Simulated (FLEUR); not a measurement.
# Collinear magnetic orders of HoAs with FLEUR, part 3 of 3

A self-consistent run ends on one state, which hangs on the start. Several orders of HoAs are started in FLEUR and their energies compared.

FLEUR MaX-R8.1; PBE with U = 6.7 eV, J = 0.7 eV on Ho f; all-electron FLAPW, Dirac cores, scalar-relativistic bands.

So far, largest spin moment in the muffin-tin sphere (μB): step 2 (run 1 (ferro +)) 4.01; step 3 (run 2 (antiferro q=(0,1/2,1/2) +-)) 4.01; step 4 (order 3, typed as antiferro q=(0,0,1/2) +-) 4.02.

### 6. Spin–orbit coupling, moments along [001]

Level of this step: PBE with U = 6.7 eV, J = 0.7 eV on Ho f; all-electron FLAPW, Dirac cores, scalar-relativistic bands with spin-orbit coupling (FLEUR).

Spin–orbit coupling ties the spins to the lattice and lets orbital moments form.

A new self-consistent run of the start antiferro q=(0,0,1/2) +-, with the moments along z. Here n_mmp_mat seeds f states of whole m by Hund's three rules.

File inp.xml:

```
<?xml version="1.0" encoding="UTF-8" standalone="no"?>
<fleurInput fleurInputVersion="0.39">
   <comment>
      HoAs
   </comment>
   <calculationSetup>
      <cutoffs Kmax="3.6" Gmax="10.8" GmaxXC="10.8" numbands="152"/>
      <scfLoop itmax="130" minDistance="0.0001" maxIterBroyd="15" imix="Anderson" alpha="0.05" precondParam="0.0" spinf="2.0" sdNocoIR="T"/>
      <coreElectrons ctail="T" frcor="F" kcrel="0" coretail_lmax="0"/>
      <xcFunctional name="pbe" relativisticCorrections="F"/>
      <magnetism jspins="2"/>
      <soc l_soc="T" theta="0.0" phi="0.0" spav="F"/>
      <expertModes spex="0" secvar="F"/>
      <geometryOptimization l_f="F" forcealpha="1.0" forcemix="BFGS" epsdisp="0.00001" epsforce="0.00001"/>
      <ldaU l_linMix="F" mixParam="0.05" spinf="1.0"/>
   </calculationSetup>
   <cell>
      <bzIntegration valenceElectrons="72.0" mode="hist" fermiSmearingEnergy="0.00183747">
         <kPointListSelection listName="default-1"/>
         <xi:include xmlns:xi="http://www.w3.org/2001/XInclude" href="kpts.xml"> </xi:include>
      </bzIntegration>
      <xi:include xmlns:xi="http://www.w3.org/2001/XInclude" href="sym.xml"> </xi:include>
      <bulkLattice scale="1.0">
         <bravaisMatrix>
            <row-1>    0.0000000000000000     5.4509150064086995     5.4509150064086995</row-1>
            <row-2>    5.4509150064086995     0.0000000000000000     5.4509150064086995</row-2>
            <row-3>   10.9018300128173991    10.9018300128173991     0.0000000000000000</row-3>
         </bravaisMatrix>
      </bulkLattice>
   </cell>
   <atomSpecies>
      <species name="Holmium (H4.001" element="Ho" atomicNumber="67">
         <mtSphere radius="2.66" gridPoints="879" logIncrement="0.015"/>
         <atomicCutoffs lmax="10" lnonsphr="8"/>
         <electronConfig flipSpins="F">
            <coreConfig>(1s1/2) (2s1/2) (2p1/2) (2p3/2) (3s1/2) (3p1/2) (3p3/2) (4s1/2) (3d3/2) (3d5/2) (4p1/2) (4p3/2) (4d3/2) (4d5/2)</coreConfig>
            <valenceConfig>(5s1/2) (5p1/2) (5p3/2) (6s1/2) (4f5/2) (4f7/2)</valenceConfig>
            <stateOccupation state="(4f5/2)" spinUp="3.0" spinDown="1.7142857142857"/>
            <stateOccupation state="(4f7/2)" spinUp="4.0" spinDown="2.2857142857143"/>
         </electronConfig>
         <energyParameters s="6" p="6" d="5" f="4"/>
         <ldaU l="3" U="6.7" J="0.7" l_amf="F"/>
         <lo type="SCLO" l="0" n="5" eDeriv="0"/>
         <lo type="SCLO" l="1" n="5" eDeriv="0"/>
      </species>
      <species name="Holmium (H-4.001" element="Ho" atomicNumber="67">
         <mtSphere radius="2.66" gridPoints="879" logIncrement="0.015"/>
         <atomicCutoffs lmax="10" lnonsphr="8"/>
         <electronConfig flipSpins="F">
            <coreConfig>(1s1/2) (2s1/2) (2p1/2) (2p3/2) (3s1/2) (3p1/2) (3p3/2) (4s1/2) (3d3/2) (3d5/2) (4p1/2) (4p3/2) (4d3/2) (4d5/2)</coreConfig>
            <valenceConfig>(5s1/2) (5p1/2) (5p3/2) (6s1/2) (4f5/2) (4f7/2)</valenceConfig>
            <stateOccupation state="(4f5/2)" spinUp="1.7142857142857" spinDown="3.0"/>
            <stateOccupation state="(4f7/2)" spinUp="2.2857142857143" spinDown="4.0"/>
         </electronConfig>
         <energyParameters s="6" p="6" d="5" f="4"/>
         <ldaU l="3" U="6.7" J="0.7" l_amf="F"/>
         <lo type="SCLO" l="0" n="5" eDeriv="0"/>
         <lo type="SCLO" l="1" n="5" eDeriv="0"/>
      </species>
      <species name="Arsenic (As)" element="As" atomicNumber="33">
         <mtSphere radius="2.66" gridPoints="879" logIncrement="0.014"/>
         <atomicCutoffs lmax="10" lnonsphr="8"/>
         <electronConfig flipSpins="F">
            <coreConfig>(1s1/2) (2s1/2) (2p1/2) (2p3/2) (3s1/2) (3p1/2) (3p3/2)</coreConfig>
            <valenceConfig>(4s1/2) (3d3/2) (3d5/2) (4p1/2) (4p3/2)</valenceConfig>
            <stateOccupation state="(4p1/2)" spinUp="0.500000" spinDown="0.500000"/>
            <stateOccupation state="(4p3/2)" spinUp="1.000000" spinDown="1.000000"/>
         </electronConfig>
         <energyParameters s="4" p="4" d="3" f="4"/>
      </species>
   </atomSpecies>
   <atomGroups>
      <atomGroup species="Holmium (H4.001">
         <relPos label="                   1">1.000/2.000 1.000/2.000 .0000000000</relPos>
         <force calculate="T" relaxXYZ="TTT"/>
      </atomGroup>
      <atomGroup species="Holmium (H-4.001">
         <relPos label="                   2">1.000/2.000 1.000/2.000 1.000/2.000</relPos>
         <force calculate="T" relaxXYZ="TTT"/>
      </atomGroup>
      <atomGroup species="Arsenic (As)">
         <relPos label="                   3">.0000000000 .0000000000 -1.000/4.000</relPos>
         <relPos label="                   4">.0000000000 .0000000000 1.000/4.000</relPos>
         <force calculate="T" relaxXYZ="TTT"/>
      </atomGroup>
   </atomGroups>
   <output dos="F" band="F" slice="F">
      <bandDOS minEnergy="-.5*Htr" maxEnergy="0.5*Htr" sigma="0.015" storeEVData="T"/>
      <plotting iplot="0" polar="F">
         <plot TwoD="T" vec1="  1.0  0.0  0.0" vec2="  0.0  1.0  0.0" vec3="  0.0  0.0  1.0" zero="  0.0  0.0  0.0" file="plot"/>
      </plotting>
      <moessbauerParams electricFieldGradient="F" isomerShift="F" coreHyperfine="F" valenceHyperfine="F"/>
   </output>
</fleurInput>
```

File crystal.txt:

```
HoAs
&input film=F cartesian=F /
0.00000000000  2.88450000000  2.88450000000
2.88450000000  0.00000000000  2.88450000000
5.76900000000  5.76900000000  0.00000000000
1.8897261246
1.0 1.0 1.0

4
67 0.50000000000  0.50000000000  0.25000000000 : 4.001
67 0.50000000000  0.50000000000  0.75000000000 : -4.001
33 0.00000000000  0.00000000000  0.00000000000
33 0.00000000000  0.00000000000  0.50000000000

&soc 0.0000000 0.0000000 /
&kpt div1=8 div2=8 div3=4 gamma=T /
```

Run with:

```bash
OMP_NUM_THREADS=1 inpgen -f crystal.txt > inpgen.log  # inp.xml is then edited as shown
OMP_NUM_THREADS=1 mpirun -n 4 fleur_MPI > fleur.log
```

Log:

```text
[banner, memory and clock lines left out]
Welcome to FLEUR        (www.flapw.de)
      MaX-Release 8.1          (www.max-centre.eu)

 ========== k-point set info ==========
 Selected k-point list: default-1
 k-point list type: mesh
 8 x 8 x 4
 Number of k points: 132

 [... set-up left out ...]
 Iteration:     1   Distance:      31.62655989 me/bohr^3
 Iteration:     2   Distance:      28.00213632 me/bohr^3
 Iteration:     3   Distance:      25.42347717 me/bohr^3
 Iteration:     4   Distance:      63.89214973 me/bohr^3
 Iteration:     5   Distance:      20.32899344 me/bohr^3
 Iteration:     6   Distance:      38.95694031 me/bohr^3
 Iteration:     7   Distance:      13.46401514 me/bohr^3
 Iteration:     8   Distance:       6.40107147 me/bohr^3
 Invalid elements in DFT+U matrix after mixing:
 Reset of history
[... lines left out ...]
[... 11 iterations left out ...]
[... lines left out ...]
 Iteration:    26   Distance:       0.21839621 me/bohr^3
 Iteration:    27   Distance:       0.06706745 me/bohr^3
 Iteration:    28   Distance:       0.04178894 me/bohr^3
 Iteration:    29   Distance:       0.03339920 me/bohr^3
 Iteration:    30   Distance:       0.03752854 me/bohr^3
 Iteration:    31   Distance:       0.07231373 me/bohr^3

--- out.xml (last complete iteration) ---
<iteration numberForCurrentRun="   30" overallNumber="   30">
         [... left out ...]
         <bandgap value="0.0613230273" units="eV"/>
         <sumValenceSingleParticleEnergies value="-29.5744400933" units="Htr"/>
         <FermiEnergy value="0.2995428589" units="Htr"/>
         [... left out ...]
         <magneticMomentsInMTSpheres units="muBohr">
            <globalMagMoment atomType="1" vec="0.00000   0.00000   3.98891"/>
            <globalMagMoment atomType="2" vec="0.00000   0.00000  -3.98908"/>
            <globalMagMoment atomType="3" vec="0.00000   0.00000   0.00003"/>
         </magneticMomentsInMTSpheres>
         <orbitalMomentsInMTSpheres units="muBohr">
            <globalMagMoment atomType="1" vec="0.00008   0.00008   5.92133"/>
            <globalMagMoment atomType="2" vec="-0.00007  -0.00007  -5.92151"/>
            <globalMagMoment atomType="3" vec="0.00000   0.00000   0.00001"/>
         </orbitalMomentsInMTSpheres>
         [... left out ...]
         <totalEnergy value="   -29779.5844587975" units="Htr">
            <sumOfEigenvalues value="   -18111.3911929032">
               <coreElectrons value="-18081.8167528099"/>
               <valenceElectrons value="-29.5744400933"/>
            </sumOfEigenvalues>
         [... left out ...]
            <freeEnergy value="-29779.5845276861"/>
            <extrapolationTo0K value="-29779.5844932418"/>
         </totalEnergy>
         [... left out ...]
         <ldaUDensityMatrixConvergence>
            <distance spin="1" distance="0.003000"/>
            <distance spin="2" distance="0.002680"/>
         </ldaUDensityMatrixConvergence>
         <densityConvergence units="me/bohr^3">
            <chargeDensity spin="1" distance="0.0280670009"/>
            <chargeDensity spin="2" distance="0.0232236832"/>
            <overallChargeDensity distance="0.0375285366"/>
            <spinDensity distance="0.0352959055"/>
         </densityConvergence>
      </iteration>
```

The job ended after 21 min (4 MPI ranks of AMD EPYC 7R43, shared host; peak memory 1.4 GiB).

The run was cut off at its time limit.

After 31 cycles the density distance stands at 0.072 me/bohr³, above the threshold of 0.0001.

### 7. Outcome

- lowest state found: antiferromagnetic (typed antiferro q=(0,0,1/2) +-)
- largest site spin moment: 4.02 μB
- next finished state: antiferromagnetic, 0.952 meV a seeded atom higher

The lowest state found is antiferromagnetic, reached from the start antiferro q=(0,0,1/2) +-, with moments up to 4.02 μB. The two lowest states lie so close that the mesh, the functional or spin–orbit coupling could swap them. The self-consistent run with spin–orbit coupling gave no result. This is the lowest of 3 finished starts, no proof of the ground state. Open f shells have many stationary orbital fillings, so the state need not be the lowest, and spin-only moments miss the orbital part.

[Logs and program files are shortened in this print: banners, set-up blocks, solver, clock and traceback lines can be left out without a mark of their own.]

[Logs are printed without paths, hosts, clocks, repeated set-up lines and the standing remarks that a program may print on its own settings, such as how far it seeks lower states.]

[Hosts, paths, dates, database ids (printed as entryN), source tags and the programs' standing remarks are cut or masked in the printed files.]

[Where a cell is said to come from a database of computed structures, the database is the Materials Project.]
